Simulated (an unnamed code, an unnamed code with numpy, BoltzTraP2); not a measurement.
**Mg2Ge: deformation potentials from strained cells**

What does a small strain do to the gap and valleys of Mg2Ge? The cell was relaxed beforehand at this level; its volume lies 2.1 % over that of the starting entry.

Program: the unnamed code. Level of theory: DFT PBE, scalar-relativistic, plane waves, PAW. Results are calculated unless marked as measured.

Most raw output is cut from this account.

The database entry behind the starting cell differs from later determinations by our own check (0.1 to 0.3 % short, probably kX units), so it need not match the best structure at ambient conditions.

## Step 1: Set-up

It takes space group Fm-3m (No. 225, cubic). Conventional cell: a = 6.422 Å, b = 6.422 Å, c = 6.422 Å, α = 90.00°, β = 90.00°, γ = 90.00°. Nearest to Mg lie 4 Ge at 2.78 Å. Nearest to Ge lie 8 Mg at 2.78 Å. Farther neighbours are not listed.

Structure file:

```cif
data_structure
_symmetry_space_group_name_H-M 'Fm-3m'
_symmetry_Int_Tables_number 225
_cell_length_a 6.4219
_cell_length_b 6.4219
_cell_length_c 6.4219
_cell_angle_alpha 90.000
_cell_angle_beta 90.000
_cell_angle_gamma 90.000
_cell_volume 264.85
loop_
_atom_site_label
_atom_site_type_symbol
_atom_site_symmetry_multiplicity
_atom_site_Wyckoff_symbol
_atom_site_fract_x
_atom_site_fract_y
_atom_site_fract_z
_atom_site_occupancy
Mg1 Mg 8 c 0.25000 0.75000 0.75000 1
Ge1 Ge 4 a 0.00000 0.00000 0.00000 1
```

## Step 2: Tight relaxation

The runs that follow take small differences, which need a base closer to rest than an ordinary relaxation gives.

input.yaml

```yaml
crystal:
  lattice:
    - [0.0, 3.2109592251, 3.2109592251]
    - [3.2109592251, 0.0, 3.2109592251]
    - [3.2109592251, 3.2109592251, 0.0]
  atoms:
    - { symbol: Mg, position: [0.25, 0.25, 0.25] }
    - { symbol: Mg, position: [0.75, 0.75, 0.75] }
    - { symbol: Ge, position: [0.0, 0.0, 0.0] }
kpoints:
  mp_grid: { grid: [10, 10, 10] }
hamiltonian:
  xc: pbe
scf:
  occupations: { method: gaussian, width: 0.01 }
output:
  forces: true
  stress: true
  eigenvalues: true
relax:
  adjacent_minimum: "off"
  f_tol: 0.001
  max_steps: 60
  cell: { stress_tol: 0.01 }
```

Run with:

```bash
$ dft run input.yaml --threads 2 --pin off --max-ram 5120MiB --backend cpu --events-out ev --progress --plain --runs-dir out
```

It took 1.8 s on 2 threads of Intel Xeon 6975P-C (Granite Rapids), shared host; peak memory 0.44 GiB; 3.3 s of CPU time.

Little changed from the start: no atom moved by 0.005 Å and no cell edge by 0.1 %.

This step gave:

- free energy: -8143.4157 eV
- pressure: -0.006559 GPa
- energy per atom: -2714.4719 eV
- volume per atom: 22.07 Å³
- VBM k: 0, 0, 0
- CBM k: 0, -0.5, -0.5
- gap on the ground-state mesh: 0.1657 eV
- direct gap on the ground-state mesh: 0.9462 eV

## Step 3: Effective masses

Central differences along 13 directions give the curvature at each extremum. Two step lengths are used, which the caption names.

input.yaml, the sections that differ from step 2:

```yaml
scf:
  occupations: { method: gaussian, width: 0.01 }
  n_extra_bands: 9
output:
  eigenvalues: true
  eigenstates:
    kpoints:
      - [0.0, -0.5, -0.5]
      - [0.0, -0.49591168, -0.49591168]
      - [0.00408832, -0.5, -0.49591168]
      - [0.00408832, -0.49591168, -0.5]
      - [0.002890879, -0.497109121, -0.494218242]
      - [-0.002890879, -0.497109121, -0.5]
      - [0.002890879, -0.494218242, -0.497109121]
      - [-0.002890879, -0.5, -0.497109121]
      [... 204 more points cut here ...]
checkpoint:
  read: start.run
  write: ck
  compress: false
  write_wavefunctions: false
  write_every: 100000
# crystal, kpoints, hamiltonian: as in step 2
# relax: removed
```

The job ended after 3 s (2 threads; peak memory 0.48 GiB; 5.8 s of CPU time).

This step gave:

```yaml
gap: 0.1657 eV
least_direct_gap_at_the_extrema: 0.9462 eV
```

Principal masses from central differences at 0.008 and 0.03 1/Å; none where several bands meet, where no mass tensor could be fitted or where the gap at the point is too small for a parabola. Band extrema:

```csv
band,point,k1,k2,k3,valleys in the zone,degeneracy,E - E_VBM (eV),direct gap there (eV),m1 (m_e),m2 (m_e),m3 (m_e),DOS mass of one valley (m_e),conductivity mass (m_e),non-parabolicity (1/eV)
conduction,X,0,-0.5,-0.5,3,1,0.1657,2.145,0.188,0.188,0.551,0.269,0.241,-
conduction,L,0,0,-0.5,4,1,0.9375,1.663,0.0963,0.0963,1.59,0.245,0.14,0.65
conduction,Γ,0,0,0,1,1,0.9462,0.9462,0.0674,0.0674,0.0674,0.0674,0.0674,1.2
valence,Γ,0,0,0,1,3,0,0.9462,-,-,-,-,-,-
```

The refined gap is 0.166 eV, within a few meV of the value on the ground-state mesh. The valence top is threefold here, which spin–orbit coupling would split.

## Step 4: Strained cell: uniform, +0.5 %

Uniform scaling of the cell gives the volume potentials and the stiffness against it.

The cell differs from the one that the last finished run ended in (a 4.541 → 4.564 Å, b 4.541 → 4.564 Å, c 4.541 → 4.564 Å).

input.yaml

```yaml
crystal:
  lattice:
    - [0.0, 3.2270140212, 3.2270140212]
    - [3.2270140212, 0.0, 3.2270140212]
    - [3.2270140212, 3.2270140212, 0.0]
  atoms:
    - { symbol: Mg, position: [0.25, 0.25, 0.25] }
    - { symbol: Mg, position: [0.75, 0.75, 0.75] }
    - { symbol: Ge, position: [0.0, 0.0, 0.0] }
kpoints:
  mp_grid: { grid: [8, 8, 8] }
hamiltonian:
  xc: pbe
scf:
  occupations: { method: gaussian, width: 0.01 }
  n_extra_bands: 8
output:
  forces: true
  stress: true
  eigenvalues: true
  eigenstates:
    kpoints: [[0.0, 0.5, 0.5], [0.5, 0.0, 0.5], [0.5, 0.5, 0.0], [0.0, 0.0, 0.0]]
  write_potential: true
  volumetric_format: npy
```

Elapsed: 0.84 s, on 2 threads; peak memory 0.41 GiB; 1.5 s of CPU time.

From the run's Fermi level; bands 1 to 17 are filled. Levels at the listed points:

```csv
k1,k2,k3,band 15 (eV),band 16 (eV),band 17 (eV),band 18 (eV),band 19 (eV),band 20 (eV)
0,0.5,0.5,-4.531,-2.048,-2.048,0.0884,0.3959,7.623
0.5,0,0.5,-4.531,-2.048,-2.048,0.0884,0.3959,7.623
0.5,0.5,0,-4.531,-2.048,-2.048,0.0884,0.3959,7.623
0,0,0,-0.0884,-0.0884,-0.0884,0.775,2.669,2.669
```

The pressure is -0.74 GPa.

The run ends at a pressure of -0.74 GPa.

## Step 5: Strained cell: uniform, -0.5 %

The same strain reversed: the difference of the two runs gives the linear term.

The cell differs from the one that the last finished run ended in (a 4.564 → 4.518 Å, b 4.564 → 4.518 Å, c 4.564 → 4.518 Å).

Edit input.yaml of step 4 so:

```diff
@@ -2,5 +2,5 @@
   lattice:
-    - [0.0, 3.2270140212, 3.2270140212]
-    - [3.2270140212, 0.0, 3.2270140212]
-    - [3.2270140212, 3.2270140212, 0.0]
+    - [0.0, 3.194904429, 3.194904429]
+    - [3.194904429, 0.0, 3.194904429]
+    - [3.194904429, 3.194904429, 0.0]
   atoms:
```

Elapsed: 0.82 s, on 2 threads; peak memory 0.4 GiB.

From the run's Fermi level; bands 1 to 17 are filled. Levels at the listed points:

```csv
k1,k2,k3,band 15 (eV),band 16 (eV),band 17 (eV),band 18 (eV),band 19 (eV),band 20 (eV)
0,0.5,0.5,-4.593,-2.076,-2.076,0.0754,0.4732,7.806
0.5,0,0.5,-4.593,-2.076,-2.076,0.0754,0.4732,7.806
0.5,0.5,0,-4.593,-2.076,-2.076,0.0754,0.4732,7.806
0,0,0,-0.0754,-0.0754,-0.0754,0.9544,2.744,2.744
```

The pressure is 0.75 GPa.

The run ends at a pressure of 0.75 GPa.

## Step 6: Strained cell: along z, +0.5 %

A stretch along z lowers the symmetry: it can split degenerate edges and shift valleys on the z axis against those on x and y.

The cell differs from the one that the last finished run ended in (a 4.518 → 4.552 Å, b 4.518 → 4.552 Å, c 4.518 → 4.541 Å).

Edit input.yaml of step 5 so:

```diff
@@ -2,5 +2,5 @@
   lattice:
-    - [0.0, 3.194904429, 3.194904429]
-    - [3.194904429, 0.0, 3.194904429]
-    - [3.194904429, 3.194904429, 0.0]
+    - [0.0, 3.2109592251, 3.2270140212]
+    - [3.2109592251, 0.0, 3.2270140212]
+    - [3.2109592251, 3.2109592251, 0.0]
   atoms:
```

It took 1.4 s on 2 threads; peak memory 0.45 GiB.

From the run's Fermi level; bands 1 to 17 are filled. Levels at the listed points:

```csv
k1,k2,k3,band 15 (eV),band 16 (eV),band 17 (eV),band 18 (eV),band 19 (eV),band 20 (eV)
0,0.5,0.5,-4.539,-2.073,-2.06,0.077,0.4034,7.619
0.5,0,0.5,-4.539,-2.073,-2.06,0.077,0.4034,7.619
0.5,0.5,0,-4.578,-2.04,-2.04,0.0974,0.4564,7.694
0,0,0,-0.0995,-0.077,-0.077,0.8335,2.683,2.683
```

The run ends at a pressure of -0.27 GPa.

## Step 7: Strained cell: along z, -0.5 %

The cell differs from the one that the last finished run ended in (a 4.552 → 4.530 Å, b 4.552 → 4.530 Å, γ 59.8 → 60.2°).

Edit input.yaml of step 6 so:

```diff
@@ -2,4 +2,4 @@
   lattice:
-    - [0.0, 3.2109592251, 3.2270140212]
-    - [3.2109592251, 0.0, 3.2270140212]
+    - [0.0, 3.2109592251, 3.194904429]
+    - [3.2109592251, 0.0, 3.194904429]
     - [3.2109592251, 3.2109592251, 0.0]
```

It took 1.4 s on 2 threads; peak memory 0.45 GiB; 2.6 s of CPU time.

From the run's Fermi level; bands 1 to 17 are filled. Levels at the listed points:

```csv
k1,k2,k3,band 15 (eV),band 16 (eV),band 17 (eV),band 18 (eV),band 19 (eV),band 20 (eV)
0,0.5,0.5,-4.586,-2.064,-2.052,0.086,0.4644,7.69
0.5,0,0.5,-4.586,-2.064,-2.052,0.086,0.4644,7.69
0.5,0.5,0,-4.546,-2.085,-2.085,0.0655,0.4109,7.733
0,0,0,-0.0879,-0.0879,-0.0655,0.893,2.698,2.728
```

The run ends at a pressure of 0.23 GPa.

## Step 8: Strained cell: shear along [111], +0.5 %

A shear along [111] gives the trigonal potential and C44. The ions follow it, since the sublattices can shift against each other.

The cell differs from the one that the last finished run ended in (a 4.530 → 4.564 Å, b 4.530 → 4.564 Å, c 4.541 → 4.564 Å, α 59.9 → 59.3°, β 59.9 → 59.3°, γ 60.2 → 59.3°).

input.yaml, the sections that differ from step 7:

```yaml
crystal:
  lattice:
    - [0.0321095923, 3.2270140212, 3.2270140212]
    - [3.2270140212, 0.0321095923, 3.2270140212]
    - [3.2270140212, 3.2270140212, 0.0321095923]
  atoms:
    - { symbol: Mg, position: [0.25, 0.25, 0.25] }
    - { symbol: Mg, position: [0.75, 0.75, 0.75] }
    - { symbol: Ge, position: [0.0, 0.0, 0.0] }
relax:
  adjacent_minimum: "off"
  f_tol: 0.002
  max_steps: 30
# kpoints, hamiltonian, scf, output: as in step 7
```

Wall time 3.8 s (2 threads); peak memory 0.47 GiB.

From the run's Fermi level; bands 1 to 17 are filled. Levels at the listed points:

```csv
k1,k2,k3,band 15 (eV),band 16 (eV),band 17 (eV),band 18 (eV),band 19 (eV),band 20 (eV)
0,0.5,0.5,-4.569,-2.114,-2.024,0.063,0.4396,7.68
0.5,0,0.5,-4.569,-2.114,-2.024,0.063,0.4396,7.68
0.5,0.5,0,-4.569,-2.114,-2.024,0.063,0.4396,7.68
0,0,0,-0.1433,-0.0627,-0.0627,0.8476,2.592,2.759
```

## Step 9: Strained cell: shear along [111], -0.5 %

The cell differs from the one that the last finished run ended in (a 4.564 → 4.518 Å, b 4.564 → 4.518 Å, c 4.564 → 4.518 Å, α 59.3 → 60.7°, β 59.3 → 60.7°, γ 59.3 → 60.7°).

Edit input.yaml of step 8 so:

```diff
@@ -2,5 +2,5 @@
   lattice:
-    - [0.0321095923, 3.2270140212, 3.2270140212]
-    - [3.2270140212, 0.0321095923, 3.2270140212]
-    - [3.2270140212, 3.2270140212, 0.0321095923]
+    - [-0.0321095923, 3.194904429, 3.194904429]
+    - [3.194904429, -0.0321095923, 3.194904429]
+    - [3.194904429, 3.194904429, -0.0321095923]
   atoms:
```

Run time: 3.8 s. Hardware: 2 threads; peak memory 0.47 GiB.

From the run's Fermi level; bands 1 to 17 are filled. Levels at the listed points:

```csv
k1,k2,k3,band 15 (eV),band 16 (eV),band 17 (eV),band 18 (eV),band 19 (eV),band 20 (eV)
0,0.5,0.5,-4.581,-2.127,-2.034,0.0506,0.4285,7.668
0.5,0,0.5,-4.581,-2.127,-2.034,0.0506,0.4285,7.668
0.5,0.5,0,-4.581,-2.127,-2.034,0.0506,0.4285,7.668
0,0,0,-0.1271,-0.1271,-0.0496,0.8368,2.628,2.628
```

## Step 10: Deformation potentials

Levels of different cells share no zero. Differences between bands need none; single edges are taken against the potential at the nuclei and a deep semicore band.

This step: DFT PBE, scalar-relativistic, plane waves, PAW (unnamed code with numpy post-processing).

Numbers from this step:

* bulk modulus: 49.7 GPa
* conduction volume potential: 2.962 eV, from the deepest semicore band
* valence volume potential: 2.094 eV, from the deepest semicore band
* C11: 107.6 GPa
* C12: 20.8 GPa
* C44: 41.7 GPa
* shear deformation potential b: -1.497 eV (Bir-Pikus, valence band at Γ)
* shear deformation potential d: -3.043 eV (Bir-Pikus, valence band at Γ)
* Ξu of the X valleys: 4.1 eV, Herring-Vogt Xi_u of that conduction valley
* effective acoustic potentials: 3.99, 4.65 eV, electrons and holes, as the scattering model takes them: the volume part, with a shear part where a uniaxial potential or b and d were obtained; below cubic symmetry the r.m.s. over the strain directions that were run, each counted once
* volume deformation potential of the gap: 0.868 eV, dE_gap/dlnV
* pressure coefficient of the gap: -17.5 meV/GPa

Central differences at +-0.005; hydro per unit volume strain; trig: xy = yz = xz; mean over a degenerate set; potential at the nuclei: smooth potential under a Gaussian of 0.2 Å, mean over atoms; neither reference gives absolute potentials. Deformation, by row:

```csv
strain,band,point,kx (Å⁻¹),ky (Å⁻¹),kz (Å⁻¹),"dE/d(strain), from the electrostatic potential at the nuclei (eV)",the same from the deepest semicore band (eV),lowest branch less the mean (eV),highest branch less the mean (eV)
hydro,conduction,X,-0.978,0,0,2.299,2.962,-,-
hydro,valence,Γ,0,0,0,1.431,2.094,0,0
zz,conduction,X,-0.978,0,0,0.94,1.595,-,-
zz,conduction,X,0,0,-0.978,5.04,5.695,-,-
zz,valence,Γ,0,0,0,1.438,2.093,-2.993,1.497
trig,conduction,X,-0.978,0,0,0.057,0.064,-,-
trig,valence,Γ,0,0,0,-0.005,0.002,-10.54,5.271
```

One per cent more volume, by uniform scaling, moves the gap of 0.17 eV by +9 meV.

## Step 11: What came out

```
bulk modulus                            : 49.7 GPa
conduction volume potential             : 2.962 eV, from the deepest semicore band
valence volume potential                : 2.094 eV, from the deepest semicore band
C11                                     : 107.6 GPa
C12                                     : 20.8 GPa
C44                                     : 41.7 GPa
shear deformation potential b           : -1.497 eV (Bir-Pikus, valence band at Γ)
shear deformation potential d           : -3.043 eV (Bir-Pikus, valence band at Γ)
Ξu of the X valleys                     : 4.1 eV, Herring-Vogt Xi_u of that conduction valley
effective acoustic potentials           : 3.99, 4.65 eV, electrons and holes, as the scattering model takes them: the volume part, with a shear part where a uniaxial potential or b and d were obtained; below cubic symmetry the r.m.s. over the strain directions that were run, each counted once
volume deformation potential of the gap : 0.868 eV, dE_gap/dlnV
pressure coefficient of the gap         : -17.5 meV/GPa
```

In words: The gap changes by 0.87 eV per unit of uniform volume strain, and by -18 meV per GPa of hydrostatic pressure. Uniform shrinking of the cell narrows the gap. A stretch along a cube axis splits the equivalent conduction valleys, which repopulates them and changes the conductivity mass. Differences between bands need no reference. Shifts of a single edge depend on the reference, and neither one used here is absolute. Spin–orbit coupling is left out, which can shift and split bands of the heavier elements.

[Launcher and loader lines and one remark on files are left out of these logs.]

[Logs are printed without paths, hosts, clocks, repeated set-up lines and the standing remarks that a program may print on its own settings, such as how far it seeks lower states.]

[Hosts, paths, dates, database ids (printed as entryN), source tags and the programs' standing remarks are cut or masked in the printed files.]
